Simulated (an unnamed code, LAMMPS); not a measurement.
# Amorphous ZrO2 (384 atoms): where an added charge goes

Does an extra electron or hole in amorphous ZrO2 (384 atoms) stay spread out, or do the atoms trap it?

Calculated with the unnamed code; Kohn-Sham DFT, r2SCAN, PAW (set soft_1), plane waves.

### 1. The starting structure

The cell holds 384 atoms: 128 Zr and 256 O. Cell: a = 16.941 Å, b = 16.941 Å, c = 16.941 Å, α = 90.0°, β = 90.0°, γ = 90.0°. 384 atoms (128 Zr, 256 O) placed at random at 5.13 g/cm³, melted at 5000 K for 10 ps at fixed volume with the Morse and Coulomb pair potential with partial charges (Pedone, Malavasi, Menziani, Cormack and Segre, J. Phys. Chem. B 110, 11780 (2006)). Quenched from 1800 K to 300 K at 500 K/ps and fixed volume, held 10 ps at zero pressure.

What the set-up can't give: The quench rate of 500 K/ps far exceeds what a furnace or splat quench reaches, so expect more defects and frozen-in strain than in a real sample. The starting topology of bonds comes from the classical model, and needn't be the one that DFT or experiment would give. Sampling is at Γ alone, for a cell whose shortest periodic width is 17 Å.

### 2. Single point at the start

A single point comes first, to see the forces before anything moves.

Input file input.yaml:

```yaml
crystal:
  lattice:
    - [16.94083, 0.0, 0.0]
    - [0.0, 16.94083, 0.0]
    - [0.0, 0.0, 16.94083]
  atoms:
    - { symbol: Zr, position: [0.63858, 0.87244, 0.79764] }
    - { symbol: Zr, position: [0.29215, 0.24329, 0.87284] }
    - { symbol: Zr, position: [0.39336, 0.02548, 0.24759] }
    - { symbol: Zr, position: [0.18412, 0.85154, 0.90648] }
    - { symbol: Zr, position: [0.97768, 0.75712, 0.01312] }
    - { symbol: Zr, position: [0.53058, 0.40238, 0.32608] }
    - { symbol: Zr, position: [0.44256, 0.33523, 0.70956] }
    - { symbol: Zr, position: [0.14336, 0.63961, 0.00924] }
    - { symbol: Zr, position: [0.3327, 0.44715, 0.29988] }
    - { symbol: Zr, position: [0.49895, 0.00199, 0.50209] }
    - { symbol: Zr, position: [0.99107, 0.04297, 0.54185] }
    - { symbol: Zr, position: [0.16578, 0.08675, 0.92263] }
    - { symbol: Zr, position: [0.74705, 0.18609, 0.1523] }
    - { symbol: Zr, position: [0.62621, 0.56606, 0.60696] }
    - { symbol: Zr, position: [0.89678, 0.62743, 0.84137] }
    - { symbol: Zr, position: [0.05614, 0.74326, 0.83296] }
    - { symbol: Zr, position: [0.45139, 0.55934, 0.73202] }
    - { symbol: Zr, position: [0.26376, 0.83846, 0.73148] }
    - { symbol: Zr, position: [0.04336, 0.5342, 0.58372] }
    - { symbol: Zr, position: [0.15976, 0.01524, 0.71294] }
    - { symbol: Zr, position: [0.03808, 0.36178, 0.34073] }
    - { symbol: Zr, position: [0.53185, 0.05623, 0.8627] }
    - { symbol: Zr, position: [0.27505, 0.67221, 0.82832] }
    - { symbol: Zr, position: [0.66458, 0.97181, 0.00638] }
    - { symbol: Zr, position: [0.88944, 0.29517, 0.71767] }
    - { symbol: Zr, position: [0.48468, 0.77699, 0.43695] }
    - { symbol: Zr, position: [0.51716, 0.24818, 0.90534] }
    - { symbol: Zr, position: [0.57628, 0.15923, 0.30162] }
    - { symbol: Zr, position: [0.21452, 0.29006, 0.39094] }
    - { symbol: Zr, position: [0.69031, 0.37812, 0.99293] }
    - { symbol: Zr, position: [0.6657, 0.76533, 0.28775] }
    - { symbol: Zr, position: [0.87254, 0.6885, 0.63492] }
    [... 346 atom lines left out ...]
    - { symbol: O, position: [0.67081, 0.58231, 0.48804] }
    - { symbol: O, position: [0.48976, 0.95198, 0.61896] }
    - { symbol: O, position: [0.93419, 0.39511, 0.40336] }
    - { symbol: O, position: [0.74968, 0.44571, 0.07401] }
    - { symbol: O, position: [0.04312, 0.17022, 0.16844] }
    - { symbol: O, position: [0.5565, 0.90662, 0.03892] }
kpoints:
  mp_grid: { grid: [1, 1, 1] }
hamiltonian:
  xc: r2scan
  pseudopotentials: { kind: paw, paw: { folder: soft_1 } }
scf:
  occupations: { method: fixed }
output:
  forces: true
```

On the command line:

```
> dft run input.yaml --threads 32 --pin off --max-ram 92160MiB --backend cuda --events-out ev --progress --plain --runs-dir out --max-vram 78GiB
```

Numbers of over 12 decimals in the logs are rounded to 6 here.

The program printed:

```text
Engine: dft, aarch64-unknown-linux-gnu
Pseudopotentials: kind: paw
Pseudopotential: Zr, paw, valence charge 12, recommended cutoff 500 eV (meta_gga), soft_1/Zr.paw
Pseudopotential: O, paw, valence charge 6, recommended cutoff 500 eV (meta_gga), soft_1/O.paw
Functional definition: r2SCAN
  parameter k0 = 0.174
  parameter k1 = 0.065
  parameter a1 = 4.9479
  exchange = r2scan_x(k0 = k0, k1 = k1, a1 = a1)
  correlation = r2scan_c
device memory: the entry about to start is reckoned to put 25.9 GiB on a device that reports 182.5 GiB free (of which the cap on the GPU budget leaves the run 78.0 GiB)
GPU FFT provider: cuFFT
GPU libraries: cuBLAS 13.8.1, cuFFT 12.4.0, cuSOLVER 12.3.2
GPU matrix products: emulated (plane waves: as basis.precision tells), large ones in fixed point in workspaces of 1.00 GiB
Crystal: 384 atoms, lattice volume = 4861.878 Å³
Basis set: ecut = 500 eV, 123809 PW (Γ), exchange–correlation on 500×500×500 points (64 copies of the dense FFT grid, shifted against one another)
Bands: 1920, of which v1, the nominal top of the filled ones, is band 1536 counted from 1 (1535 counted from 0)
Symmetry: 1 space group operations
Space group: P1 (ITA 1), of the structure as read, at distance tolerance 1.7e-4 Å
k-points: 1
Non-local potential: Zr, projectors of the file, l = 0: 3, l = 1: 2, l = 2: 2, l = 3: 1
Non-local potential: O, projectors of the file, l = 0: 2, l = 1: 2, l = 2: 1
PAW form: soft (Blöchl's): semilocal exchange-correlation on the pseudo side does not see the compensation charge
PAW frozen core: Zr, regenerated for the run's functional (the file was generated under x = pbe(κ = 0.804, μ = 0.219515), c = pbe(β = 0.066725))
PAW frozen core: O, regenerated for the run's functional (the file was generated under x = pbe(κ = 0.804, μ = 0.219515), c = pbe(β = 0.066725))
PAW one-centre angular grid: Zr, 590 points (default); XC on 160 Gauss nodes
PAW one-centre angular grid: O, 302 points (default); XC on 160 Gauss nodes
Initial density: superposition of atomic densities (chi_scale 0.1, normalization cell, long waves kept (reshape's long-wave potential 0.14 eV rms))
Initial wavefunctions: pseudopotential atomic-orbital guess
GPU buffer pool allocated for 1953125 grid points (all kernels)
GPU transforms: local potential and band sums: pruned to the plane-wave sphere, on 125×125×125
Functional: x = r2scan, c = r2scan; τ floored in thin density (d = 2e-4 eV/Å³)
SCF iter   1: F=—  HF=-683198.210470 eV  |F-HF|=—  |Δ(HF+E_count)|=         —  Δρ=6.04e-2  dr2=1.97e2  dr2_τ=3.30e1  ethr=3.10e-3  ⟨swp⟩=5.0  Hψ=5220  notcnv=0  defer=381
preconditioner: auto → Resta (q_TF=auto, 2.527 Å⁻¹)  ε∞=3.7  [insulator: Δε(μ)=2.810 eV  Ē_g=17.319 eV  n_scr=1356 (ndim 8)  ℏωp=28.2 eV  f_vac=0.003  ε∞_Penn≈3.7]
SCF iter   2: F=—  HF=-683195.254487 eV  |F-HF|=—  |Δ(HF+E_count)|=    2.96e0  Δρ=3.53e-2  dr2=4.44e1  dr2_τ=5.86e0  ethr=3.10e-3  ⟨swp⟩=3.0  Hψ=3078  notcnv=0  defer=380
SCF iter   3: F=—  HF=-683205.486222 eV  |F-HF|=—  |Δ(HF+E_count)|=    1.02e1  Δρ=1.41e-2  dr2=1.22e1  dr2_τ=1.02e0  ethr=1.44e-3  ⟨swp⟩=3.0  Hψ=2318  notcnv=0  defer=381
SCF iter   4: F=—  HF=-683205.106774 eV  |F-HF|=—  |Δ(HF+E_count)|=   3.79e-1  Δρ=3.49e-3  dr2=4.61e-1  dr2_τ=5.51e-2  ethr=3.98e-4  ⟨swp⟩=2.0  Hψ=3073  notcnv=0  defer=381
SCF iter   5: F=—  HF=-683205.268858 eV  |F-HF|=—  |Δ(HF+E_count)|=   1.62e-1  Δρ=2.01e-3  dr2=1.70e-1  dr2_τ=2.02e-2  ethr=1.50e-5  ⟨swp⟩=3.0  Hψ=2577  notcnv=0  defer=382
SCF iter   6: F=—  HF=-683205.263979 eV  |F-HF|=—  |Δ(HF+E_count)|=   4.88e-3  Δρ=5.37e-4  dr2=1.36e-2  dr2_τ=1.57e-3  ethr=5.52e-6  ⟨swp⟩=2.0  Hψ=2575  notcnv=0  defer=382
SCF iter   7: F=—  HF=-683205.252689 eV  |F-HF|=—  |Δ(HF+E_count)|=   1.13e-2  Δρ=2.04e-4  dr2=1.95e-3  dr2_τ=2.03e-4  ethr=4.43e-7  ⟨swp⟩=2.0  Hψ=2374  notcnv=0  defer=382
SCF iter   8: F=—  HF=-683205.252934 eV  |F-HF|=—  |Δ(HF+E_count)|=   2.45e-4  Δρ=9.65e-5  dr2=4.33e-4  dr2_τ=5.02e-5  ethr=6.36e-8  ⟨swp⟩=2.0  Hψ=2573  notcnv=0  defer=379
SCF iter   9: F=—  HF=-683205.249469 eV  |F-HF|=—  |Δ(HF+E_count)|=   3.47e-3  Δρ=2.31e-5  dr2=3.35e-5  dr2_τ=3.14e-6  ethr=1.41e-8  ⟨swp⟩=2.0  Hψ=2944  notcnv=0  defer=378
SCF iter  10: F=—  HF=-683205.249485 eV  |F-HF|=—  |Δ(HF+E_count)|=   1.63e-5  Δρ=1.65e-5  dr2=1.28e-5  dr2_τ=1.29e-6  ethr=1.09e-9  ⟨swp⟩=3.0  Hψ=2574  notcnv=0  defer=378
SCF iter  11: F=—  HF=-683205.249486 eV  |F-HF|=—  |Δ(HF+E_count)|=   5.01e-8  Δρ=4.37e-6  dr2=1.11e-6  dr2_τ=1.19e-7  ethr=4.17e-10  ⟨swp⟩=2.0  Hψ=2573  notcnv=0  defer=378
SCF iter  12: F=-683205.249486 eV  HF=-683205.249486 eV  |F-HF|=2.33e-10  |Δ(HF+E_count)|=   4.64e-7  Δρ=1.71e-6  dr2=1.67e-7  dr2_τ=1.43e-8  ethr=3.26e-11  ⟨swp⟩=3.0  Hψ=4996  notcnv=0
SCF 1 converged in 12 iterations: F = -683205.249486 eV  dr2 = 1.67e-7
  greatest PAW one-centre occupation: 1.005 electrons in one spin orbital (limit 2), on the Zr atom at site 108 (counted from 0), in its partial waves of l = 0
SCF converged after 12 iterations
Free energy (F): -683205.249486 eV
Harris-Foulkes:  -683205.249486 eV  (|F-HF|=2.33e-10)
Internal energy: -683205.249486 eV  (E = F + TS)
E sigma→0 (E₀):  -683205.249486 eV
Fermi energy:    9.813901 eV
--- Per-component energies (eV) ---
  E_band       = -17873.909314
  E_kinetic    = 83853.035216
  E_local      = -176392.396604  (includes V_loc(G=0)·N_el)
  E_nonlocal   = 22375.967020
  E_hartree    = 62485.902322
  E_xc         = -37438.605359
  E_vxc        = -52330.041646  (∫ρ·V_xc dr)
  E_paw        = -423630.232542  (= ΣΔE_a)
  E_vpaw       = -23573.999800  (= ΣTr[D̂ρ^β])
  E_aug_tail   = 0.068093  (compensation charges beyond the density's cutoff)
  E_vtau       = 3221.634652  (kinetic-family band-sum trace: ∫τ·v_τ [+ j·A + Jᵃ·Aᵃ] dr)
  E_ewald      = -214429.723751
  E_core_change = -29.263882  (= ΣΔE_core)
  E_smearing   = -0.000000  (= −TS)
  E_closure    = 0.000000  (closes the sum)
  Σ components = -683205.249486   (vs F -683205.249486, Δ=0.00e0)
--- Forces (eV/Å), atoms counted from 1 ---
[... 384 lines of forces left out ...]
  max |Σ_I F_I| component: 1.71e-4 eV/Å
```

It took 9.1 s on 1 × NVIDIA GB200 with 32 threads of Arm Neoverse V2, shared host; peak memory 1.9 GiB; 13 s of CPU time.

The column dr2 measures how far the density is from self-consistency, as an energy; F and HF (Harris–Foulkes) agree once it is small.

That memory is the host's; the program planned 25.9 GiB on the GPU.

The r.m.s. force at the start is 0.64 eV/Å.

### 3. Relaxation

With the cell held, the atoms are moved downhill towards a nearby minimum.

Input file input.yaml:

```yaml
crystal:
  lattice:
    - [16.94083, 0.0, 0.0]
    - [0.0, 16.94083, 0.0]
    - [0.0, 0.0, 16.94083]
  atoms:
    [... the 384 atom lines of step 2 ...]
kpoints:
  mp_grid: { grid: [1, 1, 1] }
hamiltonian:
  xc: r2scan
  pseudopotentials: { kind: paw, paw: { folder: soft_1 } }
scf:
  occupations: { method: fixed }
output:
  forces: true
relax:
  f_tol: 0.05
  max_steps: 120
```

The program printed:

```text
[...]
Crystal: 384 atoms, lattice volume = 4861.878 Å³
Basis set: ecut = 500 eV, 123809 PW (Γ), exchange–correlation on 500×500×500 points (64 copies of the dense FFT grid, shifted against one another)
Bands: 1920, of which v1, the nominal top of the filled ones, is band 1536 counted from 1 (1535 counted from 0)
Symmetry: 1 space group operations
[...]
k-points: 1
[...]
SCF iter   1: F=—  HF=-683198.210416 eV  |F-HF|=—  |Δ(HF+E_count)|=         —  Δρ=6.04e-2  dr2=1.97e2  dr2_τ=3.30e1  ethr=3.10e-3  ⟨swp⟩=5.0  Hψ=5220  notcnv=0  defer=381
[...]
SCF iter   2: F=—  HF=-683195.254480 eV  |F-HF|=—  |Δ(HF+E_count)|=    2.96e0  Δρ=3.53e-2  dr2=4.44e1  dr2_τ=5.86e0  ethr=3.10e-3  ⟨swp⟩=3.0  Hψ=3078  notcnv=0  defer=380
[...]
SCF iter   9: F=-683205.249478 eV  HF=-683205.249469 eV  |F-HF|=8.21e-6  |Δ(HF+E_count)|=   3.94e-5  Δρ=2.33e-5  dr2=3.41e-5  dr2_τ=3.21e-6  ethr=2.03e-9  ⟨swp⟩=2.0  Hψ=6031  notcnv=0
SCF 1 converged in 9 iterations: F = -683205.249478 eV  dr2 = 3.41e-5
[...]
relax step   1: F+E_penalty+E_count = -683205.24947754 eV  Δ(F+E_penalty+E_count) = +0.000e0 eV  max|allowed force component| = 2.675e0 eV/Å  Δτ_max = 0.0000 Å  (9 SCF iters, dr2 threshold 6.25e-5 eV, accepted)
[... from here on, the SCF cycles and remarks between the steps are left out ...]
relax step   2: F+E_penalty+E_count = -683216.52167612 eV  Δ(F+E_penalty+E_count) = -1.127e1 eV  max|allowed force component| = 1.165e0 eV/Å  Δτ_max = 0.1949 Å  (7 SCF iters, dr2 threshold 1.00e-4 eV, accepted)
relax step   3: F+E_penalty+E_count = -683221.96224600 eV  Δ(F+E_penalty+E_count) = -5.441e0 eV  max|allowed force component| = 3.832e-1 eV/Å  Δτ_max = 0.2000 Å  (7 SCF iters, dr2 threshold 8.49e-5 eV, accepted)
relax step   4: F+E_penalty+E_count = -683223.06795035 eV  Δ(F+E_penalty+E_count) = -1.106e0 eV  max|allowed force component| = 2.798e-1 eV/Å  Δτ_max = 0.2000 Å  (8 SCF iters, dr2 threshold 1.59e-5 eV, accepted)
relax step   5: F+E_penalty+E_count = -683223.78576419 eV  Δ(F+E_penalty+E_count) = -7.178e-1 eV  max|allowed force component| = 2.177e-1 eV/Å  Δτ_max = 0.2000 Å  (8 SCF iters, dr2 threshold 8.47e-6 eV, accepted)
relax step   6: F+E_penalty+E_count = -683224.15504271 eV  Δ(F+E_penalty+E_count) = -3.693e-1 eV  max|allowed force component| = 1.361e-1 eV/Å  Δτ_max = 0.2000 Å  (7 SCF iters, dr2 threshold 2.53e-5 eV, accepted)
relax step   7: F+E_penalty+E_count = -683224.38959928 eV  Δ(F+E_penalty+E_count) = -2.346e-1 eV  max|allowed force component| = 1.061e-1 eV/Å  Δτ_max = 0.2000 Å  (8 SCF iters, dr2 threshold 7.23e-6 eV, accepted)
relax step   8: F+E_penalty+E_count = -683224.44052561 eV  Δ(F+E_penalty+E_count) = -5.093e-2 eV  max|allowed force component| = 3.406e-1 eV/Å  Δτ_max = 0.1934 Å  (8 SCF iters, dr2 threshold 4.40e-6 eV, accepted)
relax step   9: F+E_penalty+E_count = -683224.54055132 eV  Δ(F+E_penalty+E_count) = -1.000e-1 eV  max|allowed force component| = 2.824e-1 eV/Å  Δτ_max = 0.1331 Å  (7 SCF iters, dr2 threshold 7.06e-5 eV, accepted)
relax step  10: F+E_penalty+E_count = -683224.82311355 eV  Δ(F+E_penalty+E_count) = -2.826e-1 eV  max|allowed force component| = 1.319e-1 eV/Å  Δτ_max = 0.2000 Å  (7 SCF iters, dr2 threshold 5.48e-5 eV, accepted)
relax step  11: F+E_penalty+E_count = -683224.96017346 eV  Δ(F+E_penalty+E_count) = -1.371e-1 eV  max|allowed force component| = 1.790e-1 eV/Å  Δτ_max = 0.2000 Å  (8 SCF iters, dr2 threshold 3.80e-6 eV, accepted)
relax step  12: F+E_penalty+E_count = -683224.98723804 eV  Δ(F+E_penalty+E_count) = -2.706e-2 eV  max|allowed force component| = 2.223e-1 eV/Å  Δτ_max = 0.1350 Å  (7 SCF iters, dr2 threshold 6.99e-6 eV, accepted)
relax step  13: F+E_penalty+E_count = -683225.10238597 eV  Δ(F+E_penalty+E_count) = -1.151e-1 eV  max|allowed force component| = 1.627e-1 eV/Å  Δτ_max = 0.2000 Å  (7 SCF iters, dr2 threshold 4.94e-5 eV, accepted)
relax step  14: F+E_penalty+E_count = -683225.16145731 eV  Δ(F+E_penalty+E_count) = -5.907e-2 eV  max|allowed force component| = 2.498e-1 eV/Å  Δτ_max = 0.2000 Å  (8 SCF iters, dr2 threshold 1.42e-5 eV, accepted)
relax step  15: F+E_penalty+E_count = -683225.19625484 eV  Δ(F+E_penalty+E_count) = -3.480e-2 eV  max|allowed force component| = 1.084e-1 eV/Å  Δτ_max = 0.0422 Å  (6 SCF iters, dr2 threshold 3.34e-5 eV, accepted)
relax step  16: F+E_penalty+E_count = -683225.20480035 eV  Δ(F+E_penalty+E_count) = -8.546e-3 eV  max|allowed force component| = 9.217e-2 eV/Å  Δτ_max = 0.0567 Å  (8 SCF iters, accepted)
relax step  17: F+E_penalty+E_count = -683225.19315718 eV  Δ(F+E_penalty+E_count) = +1.164e-2 eV  max|allowed force component| = 1.437e-1 eV/Å  Δτ_max = 0.2000 Å  (10 SCF iters, rejected (line search))
relax step  18: F+E_penalty+E_count = -683225.22293635 eV  Δ(F+E_penalty+E_count) = -1.814e-2 eV  max|allowed force component| = 3.838e-2 eV/Å  Δτ_max = 0.0961 Å  (9 SCF iters, accepted)
SCF converged after 9 iterations
the last check of whether an eigenvalue changes by more than its tolerance under the output density was not made (final_scf_spared)
Free energy (F): -683225.222936 eV
[...]
Internal energy: -683225.222936 eV  (E = F + TS)
E sigma→0 (E₀):  -683225.222936 eV
Fermi energy:    9.169553 eV
[...]
Σ components = -683225.222936   (vs F -683225.222936, Δ=0.00e0)
--- Forces (eV/Å), atoms counted from 1 ---
[... 384 lines of forces left out ...]
  max |Σ_I F_I| component: 4.73e-5 eV/Å
--- Relaxed structure (18 steps of the walk, 17 accepted, 0 SCFs on fresh bases) ---
  F+E_penalty+E_count = -683225.22293635 eV   max|allowed force component| = 3.838e-2 eV/Å
  atoms:
[... 384 atom lines left out ...]
```

Elapsed: 2.1 min, on 1 × NVIDIA GB200 with 32 threads; peak memory 1.9 GiB; 4.4 min of CPU time.

The relaxation converged after 18 steps, 20.0 eV below its start, with a largest force component of 0.038 eV/Å.

[end of part 1 of 4]

[Logs are printed without paths, hosts, clocks, repeated set-up lines and the standing remarks that a program may print on its own settings, such as how far it seeks lower states.]

[Hosts, paths, dates, database ids (printed as entryN), source tags and the programs' standing remarks are cut or masked in the printed files.]
